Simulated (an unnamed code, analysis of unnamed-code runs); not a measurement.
**Al_Ti in K2TiF6 (P-3m1), charge −1**

Wanted: the geometry of Al_Ti at charge −1 in K2TiF6 (P-3m1), and the states that it brings. We take a cell of 54 host atoms with 1 Ti taken out and 1 Al put in.

Method: plane-wave PAW DFT, r2SCAN; relaxation and single points of a defect supercell at fixed charge in a uniform background, in the unnamed code.

### Step 1. Starting point

The cell holds 54 atoms: 12 K, 5 Ti, 36 F and 1 Al. Its edges and angles: a = 9.876 Å, b = 9.876 Å, c = 9.207 Å, α = 90.0°, β = 90.0°, γ = 120.0°. It derives from K2TiF6 (space group P-3m1). Nearest the centre at fractional (0.333, 0.667, 0.500): Al35 at 0.00 Å, F49 at 1.87 Å, F53 at 1.87 Å, F16 at 1.87 Å, F47 at 1.87 Å, F11 at 1.87 Å, F14 at 1.87 Å, K1 at 3.57 Å. The cell carries charge −1.

Known beforehand: the electronic dielectric constant, (2.35, 2.35, 2.30), and the static one, (9.48, 9.48, 10.72), from a response run on this crystal (DFPT, PBEsol) at that run's own cell.

The cell's shortest repeat is 9.2 Å.

### Step 2. Relaxation, r2SCAN

Each atom starts 0.05 Å or so off its site in a random direction: a symmetric start keeps its symmetry, and would miss off-centre moves and Jahn–Teller distortions. Forces are taken at the zone centre alone. The cell holds 1 electron more than the neutral one, with a uniform background that keeps it neutral on the whole.

The input, qm1.relax_smeared/input.yaml:

```yaml
crystal:
  lattice:
    - [8.55307385, 4.93811949, 0.0]
    - [-8.55307385, 4.93811949, 0.0]
    - [0.0, 0.0, 9.20712616]
  atoms:
    - { symbol: K, position: [0.0, 0.66666667, 0.35015226] }
    - { symbol: K, position: [0.33333333, 0.33333333, 0.35015226] }
    - { symbol: K, position: [0.66666667, 0.0, 0.35015226] }
    - { symbol: K, position: [0.0, 0.33333333, 0.14984774] }
    - { symbol: K, position: [0.33333333, 0.0, 0.14984774] }
    - { symbol: K, position: [0.66666667, 0.66666667, 0.14984774] }
    - { symbol: Ti, position: [0.0, 0.0, 0.0] }
    - { symbol: Ti, position: [0.33333333, 0.66666667, 0.0] }
    - { symbol: Ti, position: [0.66666667, 0.33333333, 0.0] }
    - { symbol: F, position: [0.15764019, 0.0, 0.38670694] }
    - { symbol: F, position: [0.49097353, 0.66666667, 0.38670694] }
    - { symbol: F, position: [0.82430686, 0.33333333, 0.38670694] }
    - { symbol: F, position: [0.0, 0.15764019, 0.38670694] }
    - { symbol: F, position: [0.33333333, 0.82430686, 0.38670694] }
    - { symbol: F, position: [0.66666667, 0.49097353, 0.38670694] }
    - { symbol: F, position: [0.17569314, 0.50902647, 0.38670694] }
    - { symbol: F, position: [0.50902647, 0.17569314, 0.38670694] }
    - { symbol: F, position: [0.84235981, 0.84235981, 0.38670694] }
    - { symbol: F, position: [0.15764019, 0.15764019, 0.11329306] }
    - { symbol: F, position: [0.49097353, 0.82430686, 0.11329306] }
    - { symbol: F, position: [0.82430686, 0.49097353, 0.11329306] }
    - { symbol: F, position: [0.17569314, 0.66666667, 0.11329306] }
    - { symbol: F, position: [0.50902647, 0.33333333, 0.11329306] }
    - { symbol: F, position: [0.84235981, 0.0, 0.11329306] }
    - { symbol: F, position: [0.0, 0.84235981, 0.11329306] }
    - { symbol: F, position: [0.33333333, 0.50902647, 0.11329306] }
    - { symbol: F, position: [0.66666667, 0.17569314, 0.11329306] }
    - { symbol: K, position: [0.0, 0.66666667, 0.85015226] }
    - { symbol: K, position: [0.33333333, 0.33333333, 0.85015226] }
    - { symbol: K, position: [0.66666667, 0.0, 0.85015226] }
    - { symbol: K, position: [0.0, 0.33333333, 0.64984774] }
    - { symbol: K, position: [0.33333333, 0.0, 0.64984774] }
    - { symbol: K, position: [0.66666667, 0.66666667, 0.64984774] }
    - { symbol: Ti, position: [0.0, 0.0, 0.5] }
    - { symbol: Al, position: [0.33333333, 0.66666667, 0.5] }
    - { symbol: Ti, position: [0.66666667, 0.33333333, 0.5] }
    - { symbol: F, position: [0.15764019, 0.0, 0.88670694] }
    - { symbol: F, position: [0.49097353, 0.66666667, 0.88670694] }
    - { symbol: F, position: [0.82430686, 0.33333333, 0.88670694] }
    - { symbol: F, position: [0.0, 0.15764019, 0.88670694] }
    - { symbol: F, position: [0.33333333, 0.82430686, 0.88670694] }
    - { symbol: F, position: [0.66666667, 0.49097353, 0.88670694] }
    - { symbol: F, position: [0.17569314, 0.50902647, 0.88670694] }
    - { symbol: F, position: [0.50902647, 0.17569314, 0.88670694] }
    - { symbol: F, position: [0.84235981, 0.84235981, 0.88670694] }
    - { symbol: F, position: [0.15764019, 0.15764019, 0.61329306] }
    - { symbol: F, position: [0.49097353, 0.82430686, 0.61329306] }
    - { symbol: F, position: [0.82430686, 0.49097353, 0.61329306] }
    - { symbol: F, position: [0.17569314, 0.66666667, 0.61329306] }
    - { symbol: F, position: [0.50902647, 0.33333333, 0.61329306] }
    - { symbol: F, position: [0.84235981, 0.0, 0.61329306] }
    - { symbol: F, position: [0.0, 0.84235981, 0.61329306] }
    - { symbol: F, position: [0.33333333, 0.50902647, 0.61329306] }
    - { symbol: F, position: [0.66666667, 0.17569314, 0.61329306] }
  host:
    repeats: [1, 1, 2]
    atoms:
      - { symbol: K, position: [0.0, 0.66666667, 0.70030452] }
      - { symbol: K, position: [0.33333333, 0.33333333, 0.70030452] }
      # ... 25 more atoms of the perfect host
total_charge: -1
basis:
  ecutwfc: 500
  xc_grid: 2
hamiltonian:
  xc: r2scan
  pseudopotentials: { kind: paw, paw: { folder: soft_1 } }
kpoints:
  mp_grid: { grid: [1, 1, 1] }
scf:
  occupations: { method: fermi_dirac, width: 0.01 }
  max_iter: 60
output:
  forces: true
  charged_corrections:
    epsilon: [2.35, 2.35, 2.3]
    static_epsilon: [9.48, 9.48, 10.72]
    defect_position: [0.333333, 0.666667, 0.5]
relax:
  f_tol: 0.01
  max_steps: 80
  random_displacement: { amplitude: 0.05, seed: 3043 }
checkpoint:
  write: "../qm1.relax_smeared.run"
  compress: false
  write_wavefunctions: true
  write_every: 100000
```

Run with:

```sh
$ dft run input.yaml --threads 4 --pin off --max-ram 11304MiB --backend cpu --events-out ev --progress --plain --runs-dir out
```

Numbers of over 12 decimals in the logs are rounded to 6 here.

The log of the run:

```text
[... repeated set-up lines and file paths are left out, and long positions are rounded to six places ...]
Engine: dft, aarch64-unknown-linux-gnu
Pseudopotentials: kind: paw
Pseudopotential: K, paw, valence charge 9, recommended cutoff 500 eV (meta_gga), soft_1/K.paw
Pseudopotential: Ti, paw, valence charge 12, recommended cutoff 500 eV (meta_gga), soft_1/Ti.paw
Pseudopotential: F, paw, valence charge 7, recommended cutoff 500 eV (meta_gga), soft_1/F.paw
Pseudopotential: Al, paw, valence charge 3, recommended cutoff 500 eV (meta_gga), soft_1/Al.paw
Functional definition: r2SCAN
  parameter k0 = 0.174
  parameter k1 = 0.065
  parameter a1 = 4.9479
  exchange = r2scan_x(k0 = k0, k1 = k1, a1 = a1)
  correlation = r2scan_c
Crystal: 54 atoms, lattice volume = 777.746 Å³
Basis set: ecut = 500 eV, 19761 PW (Γ), exchange–correlation on 150×150×144 points (8 copies of the dense FFT grid, shifted against one another)
Bands: 266, of which v1, the nominal top of the filled ones, is band 212 counted from 1 (211 counted from 0)
Symmetry: 1 space group operations
k-points: 1
Non-local potential: K, projectors of the file, l = 0: 3, l = 1: 2, l = 2: 2
Non-local potential: Ti, projectors of the file, l = 0: 3, l = 1: 2, l = 2: 3, l = 3: 1
Non-local potential: F, projectors of the file, l = 0: 2, l = 1: 2, l = 2: 1
Non-local potential: Al, projectors of the file, l = 0: 2, l = 1: 2, l = 2: 1
PAW form: soft (Blöchl's): semilocal exchange-correlation on the pseudo side does not see the compensation charge
PAW frozen core: K, regenerated for the run's functional (the file was generated under x = pbe(κ = 0.804, μ = 0.219515), c = pbe(β = 0.066725))
PAW frozen core: Ti, regenerated for the run's functional (the file was generated under x = pbe(κ = 0.804, μ = 0.219515), c = pbe(β = 0.066725))
PAW frozen core: F, regenerated for the run's functional (the file was generated under x = pbe(κ = 0.804, μ = 0.219515), c = pbe(β = 0.066725))
PAW frozen core: Al, regenerated for the run's functional (the file was generated under x = pbe(κ = 0.804, μ = 0.219515), c = pbe(β = 0.066725))
PAW one-centre angular grid: K, 302 points (default); XC on 160 Gauss nodes
PAW one-centre angular grid: Ti, 590 points (default); XC on 160 Gauss nodes
PAW one-centre angular grid: F, 302 points (default); XC on 160 Gauss nodes
PAW one-centre angular grid: Al, 302 points (default); XC on 160 Gauss nodes
Initial density: superposition of atomic densities (chi_scale 0.1, normalization cell, long waves kept (reshape's long-wave potential 0.29 eV rms))
Initial wavefunctions: pseudopotential atomic-orbital guess
Functional: x = r2scan, c = r2scan; τ floored in thin density (d = 2e-4 eV/Å³)
SCF iter   1: F=—  HF=-60829.221757 eV  |F-HF|=—  |Δ(HF+E_count)|=         —  Δρ=1.08e-1  dr2=8.89e1  dr2_τ=1.95e0  ethr=3.10e-3  ⟨swp⟩=5.0  Hψ=912  notcnv=0  defer=28
preconditioner: auto → Resta (q_TF=auto, 2.466 Å⁻¹)  ε∞=3.9  [insulator: Δε(μ)=1.266 eV  Ē_g=14.782 eV  σ=0.010 eV  W_gap=1.00  n_scr=198 (ndim 8)  ℏωp=25.3 eV  f_vac=0.000  D(μ)=0.00/eV (n_scr^D=0)  ε∞_Penn≈3.9]
SCF iter   2: F=—  HF=-60809.346668 eV  |F-HF|=—  |Δ(HF+E_count)|=    1.99e1  Δρ=4.72e-2  dr2=2.32e1  dr2_τ=1.96e0  ethr=3.10e-3  ⟨swp⟩=3.0  Hψ=540  notcnv=0  defer=43
SCF iter   3: F=—  HF=-60804.820851 eV  |F-HF|=—  |Δ(HF+E_count)|=    4.53e0  Δρ=1.90e-2  dr2=5.80e0  dr2_τ=1.56e-1  ethr=3.10e-3  ⟨swp⟩=4.0  Hψ=457  notcnv=0  defer=43
SCF iter   4: F=—  HF=-60802.960124 eV  |F-HF|=—  |Δ(HF+E_count)|=    1.86e0  Δρ=7.99e-3  dr2=6.36e-1  dr2_τ=3.27e-2  ethr=1.37e-3  ⟨swp⟩=2.0  Hψ=504  notcnv=0  defer=48
SCF iter   5: F=—  HF=-60802.854766 eV  |F-HF|=—  |Δ(HF+E_count)|=   1.05e-1  Δρ=5.31e-3  dr2=1.40e-1  dr2_τ=1.23e-2  ethr=1.50e-4  ⟨swp⟩=3.0  Hψ=377  notcnv=0  defer=48
SCF iter   6: F=—  HF=-60802.833026 eV  |F-HF|=—  |Δ(HF+E_count)|=   2.17e-2  Δρ=1.45e-3  dr2=1.53e-2  dr2_τ=1.53e-3  ethr=3.31e-5  ⟨swp⟩=2.0  Hψ=482  notcnv=0  defer=48
SCF iter   7: F=—  HF=-60802.835568 eV  |F-HF|=—  |Δ(HF+E_count)|=   2.54e-3  Δρ=8.97e-4  dr2=5.37e-3  dr2_τ=4.17e-4  ethr=3.62e-6  ⟨swp⟩=3.0  Hψ=442  notcnv=0  defer=48
SCF iter   8: F=—  HF=-60802.835283 eV  |F-HF|=—  |Δ(HF+E_count)|=   2.85e-4  Δρ=2.62e-4  dr2=6.55e-4  dr2_τ=4.27e-5  ethr=1.27e-6  ⟨swp⟩=2.0  Hψ=432  notcnv=0  defer=48
SCF iter   9: F=—  HF=-60802.836946 eV  |F-HF|=—  |Δ(HF+E_count)|=   1.66e-3  Δρ=7.91e-5  dr2=4.73e-5  dr2_τ=4.02e-6  ethr=1.54e-7  ⟨swp⟩=2.0  Hψ=484  notcnv=0  defer=48
SCF iter  10: F=—  HF=-60802.836959 eV  |F-HF|=—  |Δ(HF+E_count)|=   1.36e-5  Δρ=3.57e-5  dr2=8.52e-6  dr2_τ=6.47e-7  ethr=1.12e-8  ⟨swp⟩=2.0  Hψ=413  notcnv=0  defer=48
SCF iter  11: F=-60802.836959 eV  HF=-60802.836960 eV  |F-HF|=9.24e-7  |Δ(HF+E_count)|=   8.58e-7  Δρ=1.91e-5  dr2=2.28e-6  dr2_τ=2.01e-7  ethr=5.90e-10  ⟨swp⟩=4.0  Hψ=765  notcnv=0
SCF 1 converged in 11 iterations: F = -60802.836959 eV  dr2 = 2.28e-6
  greatest PAW one-centre occupation: 1.000 electrons in one spin orbital (limit 2), on the Ti atom at site 33 (counted from 0), in its partial waves of l = 1
relax step   1: F+E_penalty+E_count = -60802.83695933 eV  Δ(F+E_penalty+E_count) = +0.000e0 eV  max|allowed force component| = 1.646e0 eV/Å  Δτ_max = 0.0000 Å  (11 SCF iters, dr2 threshold 2.50e-6 eV, accepted)
[... the SCF cycles and remarks between the steps are left out from here to the last step ...]
relax step   2: F+E_penalty+E_count = -60803.62647975 eV  Δ(F+E_penalty+E_count) = -7.895e-1 eV  max|allowed force component| = 8.733e-1 eV/Å  Δτ_max = 0.1969 Å  (7 SCF iters, dr2 threshold 1.00e-4 eV, accepted)
relax step   3: F+E_penalty+E_count = -60803.84666476 eV  Δ(F+E_penalty+E_count) = -2.202e-1 eV  max|allowed force component| = 2.668e-2 eV/Å  Δτ_max = 0.0709 Å  (7 SCF iters, dr2 threshold 4.77e-5 eV, accepted)
relax step   4: F+E_penalty+E_count = -60803.84666856 eV  Δ(F+E_penalty+E_count) = -3.800e-6 eV  max|allowed force component| = 2.595e-2 eV/Å  Δτ_max = 0.0000 Å  (5 SCF iters, accepted)
SCF iter   1: F=—  HF=-60803.816742 eV  |F-HF|=—  |Δ(HF+E_count)|=         —  Δρ=1.19e-3  dr2=6.15e-3  dr2_τ=1.43e-1  ethr=2.75e-5  ⟨swp⟩=5.0  Hψ=717  notcnv=0  defer=39
SCF iter   2: F=—  HF=-60803.846997 eV  |F-HF|=—  |Δ(HF+E_count)|=   3.03e-2  Δρ=5.11e-4  dr2=1.27e-3  dr2_τ=1.85e-4  ethr=1.45e-6  ⟨swp⟩=2.0  Hψ=533  notcnv=0  defer=39
SCF iter   3: F=—  HF=-60803.846816 eV  |F-HF|=—  |Δ(HF+E_count)|=   1.81e-4  Δρ=1.76e-4  dr2=1.52e-4  dr2_τ=2.51e-5  ethr=3.00e-7  ⟨swp⟩=3.0  Hψ=497  notcnv=0  defer=39
SCF iter   4: F=—  HF=-60803.846803 eV  |F-HF|=—  |Δ(HF+E_count)|=   1.24e-5  Δρ=6.48e-5  dr2=2.28e-5  dr2_τ=2.68e-6  ethr=3.59e-8  ⟨swp⟩=2.0  Hψ=400  notcnv=0  defer=39
SCF iter   5: F=—  HF=-60803.848562 eV  |F-HF|=—  |Δ(HF+E_count)|=   1.76e-3  Δρ=2.30e-5  dr2=4.71e-6  dr2_τ=4.45e-7  ethr=5.39e-9  ⟨swp⟩=2.0  Hψ=382  notcnv=0  defer=39
SCF iter   6: F=—  HF=-60803.848562 eV  |F-HF|=—  |Δ(HF+E_count)|=   1.07e-8  Δρ=1.18e-5  dr2=9.23e-7  dr2_τ=8.32e-8  ethr=1.11e-9  ⟨swp⟩=2.0  Hψ=390  notcnv=0  defer=39
SCF iter   7: F=—  HF=-60803.848562 eV  |F-HF|=—  |Δ(HF+E_count)|=   1.20e-8  Δρ=6.61e-6  dr2=2.59e-7  dr2_τ=2.36e-8  ethr=2.18e-10  ⟨swp⟩=2.0  Hψ=439  notcnv=0  defer=39
SCF iter   8: F=-60803.848562 eV  HF=-60803.848562 eV  |F-HF|=7.44e-9  |Δ(HF+E_count)|=   8.75e-9  Δρ=2.36e-6  dr2=3.04e-8  dr2_τ=2.41e-9  ethr=2.36e-11  ⟨swp⟩=3.0  Hψ=694  notcnv=0
SCF 5 converged in 8 iterations: F = -60803.848562 eV  dr2 = 3.04e-8
relax step   5: F+E_penalty+E_count = -60803.84856238 eV  Δ(F+E_penalty+E_count) = -1.894e-3 eV  max|allowed force component| = 4.141e-3 eV/Å  Δτ_max = 0.0193 Å  (8 SCF iters, accepted)
NSCF: frozen V_eff on 1 k-points
the band table was solved once a step of the walk had ended and its energy, with any forces and stress, was formed, with the checks that follow a solve (1041 applications of the Hamiltonian). They found nothing against the state; [...]
iter 1 solved again at ethr=7.24e-12 eV; its pass at ethr=3.10e-3 eV (dr2=3.07e-8 eV) is discarded
SCF iter   1: F=—  HF=-60803.848562 eV  |F-HF|=—  |Δ(HF+E_count)|=         —  Δρ=2.36e-6  dr2=3.04e-8  dr2_τ=2.41e-9  ethr=7.24e-12  ⟨swp⟩=1.0  Hψ=738  notcnv=0
SCF iter   2: F=-60803.848562 eV  HF=-60803.848562 eV  |F-HF|=9.02e-10  |Δ(HF+E_count)|=  4.66e-10  Δρ=9.39e-7  dr2=7.78e-9  dr2_τ=7.22e-10  ethr=7.17e-12  ⟨swp⟩=3.0  Hψ=689  notcnv=0
SCF 6 converged in 2 iterations: F = -60803.848562 eV  dr2 = 7.78e-9
NSCF: frozen V_eff on 1 k-points
the band table was solved once a step of the walk had ended and its energy, with any forces and stress, was formed, with the checks that follow a solve (802 applications of the Hamiltonian). They found nothing against the state; [...]
SCF converged after 2 iterations
Free energy (F): -60803.848562 eV
Harris-Foulkes:  -60803.848562 eV  (|F-HF|=9.02e-10)
Internal energy: -60803.848562 eV  (E = F + TS)
E sigma→0 (E₀):  -60803.848562 eV
Fermi energy:    4.187876 eV
--- Per-component energies (eV) ---
  E_band       = -4177.079391
  E_kinetic    = 11659.993194
  E_local      = -35501.163646  (includes V_loc(G=0)·N_el)
  E_nonlocal   = 3551.128852
  E_hartree    = 13354.633002
  E_xc         = -4985.420419
  E_vxc        = -7160.859072  (∫ρ·V_xc dr)
  E_paw        = -22635.614476  (= ΣΔE_a)
  E_vpaw       = -3926.954027  (= ΣTr[D̂ρ^β])
  E_aug_tail   = 0.010082  (compensation charges beyond the density's cutoff)
  E_vtau       = 491.497721  (kinetic-family band-sum trace: ∫τ·v_τ [+ j·A + Jᵃ·Aᵃ] dr)
  E_ewald      = -26242.603437
  E_core_change = -4.811715  (= ΣΔE_core)
  E_smearing   = -0.000000  (= −TS)
  E_closure    = -0.000000  (closes the sum)
  E_deformation_potential = -13.142645  (in the stress; not in F)
  Σ components = -60803.848562   (vs F -60803.848562, Δ=0.00e0)
--- Forces (eV/Å), atoms counted from 1 ---
  atom   1  K      0.00171106    -0.00069466     0.00116326
  atom   2  K     -0.00096174     0.00016068    -0.00009456
  [... 8 atoms left out ...]
  atom  11  F      0.00021652    -0.00023939    -0.00262398
  [... 2 atoms left out ...]
  atom  14  F     -0.00002636     0.00056513    -0.00201939
  [... 1 atom left out ...]
  atom  16  F     -0.00045302     0.00012276    -0.00339363
  [... 15 atoms left out ...]
  atom  32  K      0.00093603     0.00068547    -0.00168733
  [... 2 atoms left out ...]
  atom  35  Al     0.00006045     0.00024869     0.00020209
  [... 11 atoms left out ...]
  atom  47  F     -0.00029872    -0.00031274     0.00293728
  [... 1 atom left out ...]
  atom  49  F     -0.00058731     0.00145739     0.00289760
  [... 3 atoms left out ...]
  atom  53  F     -0.00135939    -0.00103147     0.00245736
  [... 1 atom left out ...]
  max |Σ_I F_I| component: 8.36e-4 eV/Å
--- Charged-cell corrections in eV (Makov–Payne, q = -1.000 e, ε = [9.480, 9.480, 10.720]) ---
  F (periodic)     = -60803.848562  (uncorrected; the corrections below are reported, never added to it)
  E_corr1          = +0.226522  (monopole, q²α_M/2ε̄L, of the cell on which ε is isotropic)
  F Makov-Payne    = -60803.622040  (F + E_corr1; no measured alignment; for a localised charge, not one spread in a band: unchecked)
  no potential alignment in this run, which stands beside a crystal: run the host's input off dft write-host-input, and read the two finished runs by dft place-levels (neither reads a slab, a wire or a sheet, whose cell leaves a vacuum)
--- Band table (eV) ---
  k-point 0: bands = ["-56.4760", "-56.4757", "-56.4304", "-56.4302", [... 258 left out ...] "13.6496", "13.6510", "13.6894", "13.6903"]
--- Relaxed structure (5 steps of the walk, 5 accepted, 0 SCFs on fresh bases) ---
  F+E_penalty+E_count = -60803.84856238 eV   max|allowed force component| = 4.141e-3 eV/Å
  atoms:
    - { symbol: K, position: [0.016307, 0.666614, 0.359000] }
    - { symbol: K, position: [0.333372, 0.349453, 0.359036] }
    [... 8 atoms left out ...]
    - { symbol: F, position: [0.486801, 0.666619, 0.388681] }
    [... 2 atoms left out ...]
    - { symbol: F, position: [0.333256, 0.819858, 0.388697] }
    [... 1 atom left out ...]
    - { symbol: F, position: [0.179995, 0.513064, 0.388714] }
    [... 15 atoms left out ...]
    - { symbol: K, position: [0.333278, -0.016504, 0.639020] }
    [... 2 atoms left out ...]
    - { symbol: Al, position: [0.333349, 0.666514, 0.498881] }
    [... 11 atoms left out ...]
    - { symbol: F, position: [0.486712, 0.819959, 0.609047] }
    [... 1 atom left out ...]
    - { symbol: F, position: [0.179883, 0.666395, 0.609055] }
    [... 3 atoms left out ...]
    - { symbol: F, position: [0.333484, 0.513178, 0.609048] }
    [... 1 atom left out ...]
```

Wall time 56 s (4 threads of Arm Neoverse V1, shared host); peak memory 1.4 GiB.

Relaxation path:

| step | energy less that of the first step (eV) | largest force component (eV/Å) |
| --- | --- | --- |
| 1 | 0.0000 | 1.6455 |
| 2 | -0.7895 | 0.8733 |
| 3 | -1.0097 | 0.0267 |
| 4 | -1.0097 | 0.0259 |
| 5 | -1.0116 | 0.0041 |

The atoms that moved most (Å, from the sites as typed, ahead of the random displacement, the mean shift of all atoms taken out):

| atom | dx | dy | dz | length |
| --- | --- | --- | --- | --- |
| K31 | -0.001 | 0.161 | -0.092 | 0.185 |
| K33 | -0.139 | -0.080 | -0.093 | 0.185 |
| K3 | -0.001 | -0.161 | 0.092 | 0.185 |
| K32 | 0.139 | -0.081 | -0.090 | 0.185 |
| K2 | -0.139 | 0.080 | 0.091 | 0.184 |
| K1 | 0.139 | 0.081 | 0.091 | 0.184 |
| K29 | -0.026 | 0.016 | -0.076 | 0.082 |
| K30 | 0.002 | -0.029 | -0.076 | 0.082 |

The largest force component ends at 0.0041 eV/Å, within the tolerance of 0.01 eV/Å. The energy fell by 1.01 eV, counted from the randomly displaced start.

Neighbours of Al35 at the end:

| atom | distance (Å) |
| --- | --- |
| F14 | 1.823 |
| F16 | 1.823 |
| F53 | 1.823 |
| F47 | 1.823 |
| F49 | 1.823 |
| F11 | 1.823 |
| K3 | 3.386 |
| K2 | 3.386 |
| K31 | 3.386 |
| K1 | 3.386 |
| K33 | 3.386 |
| K32 | 3.386 |

[end of part 1 of 2]

[Logs are printed without paths, hosts, clocks, repeated set-up lines and the standing remarks that a program may print on its own settings, such as how far it seeks lower states.]

[Hosts, paths, dates, database ids (printed as entryN), source tags and the programs' standing remarks are cut or masked in the printed files.]

[A defect's name tells the site on which it was built; relaxed atoms can leave that site.]

[For some hosts the program warned that the k-mesh of the response run may be too coarse for force constants and the static dielectric constant; such warnings are not shown here.]
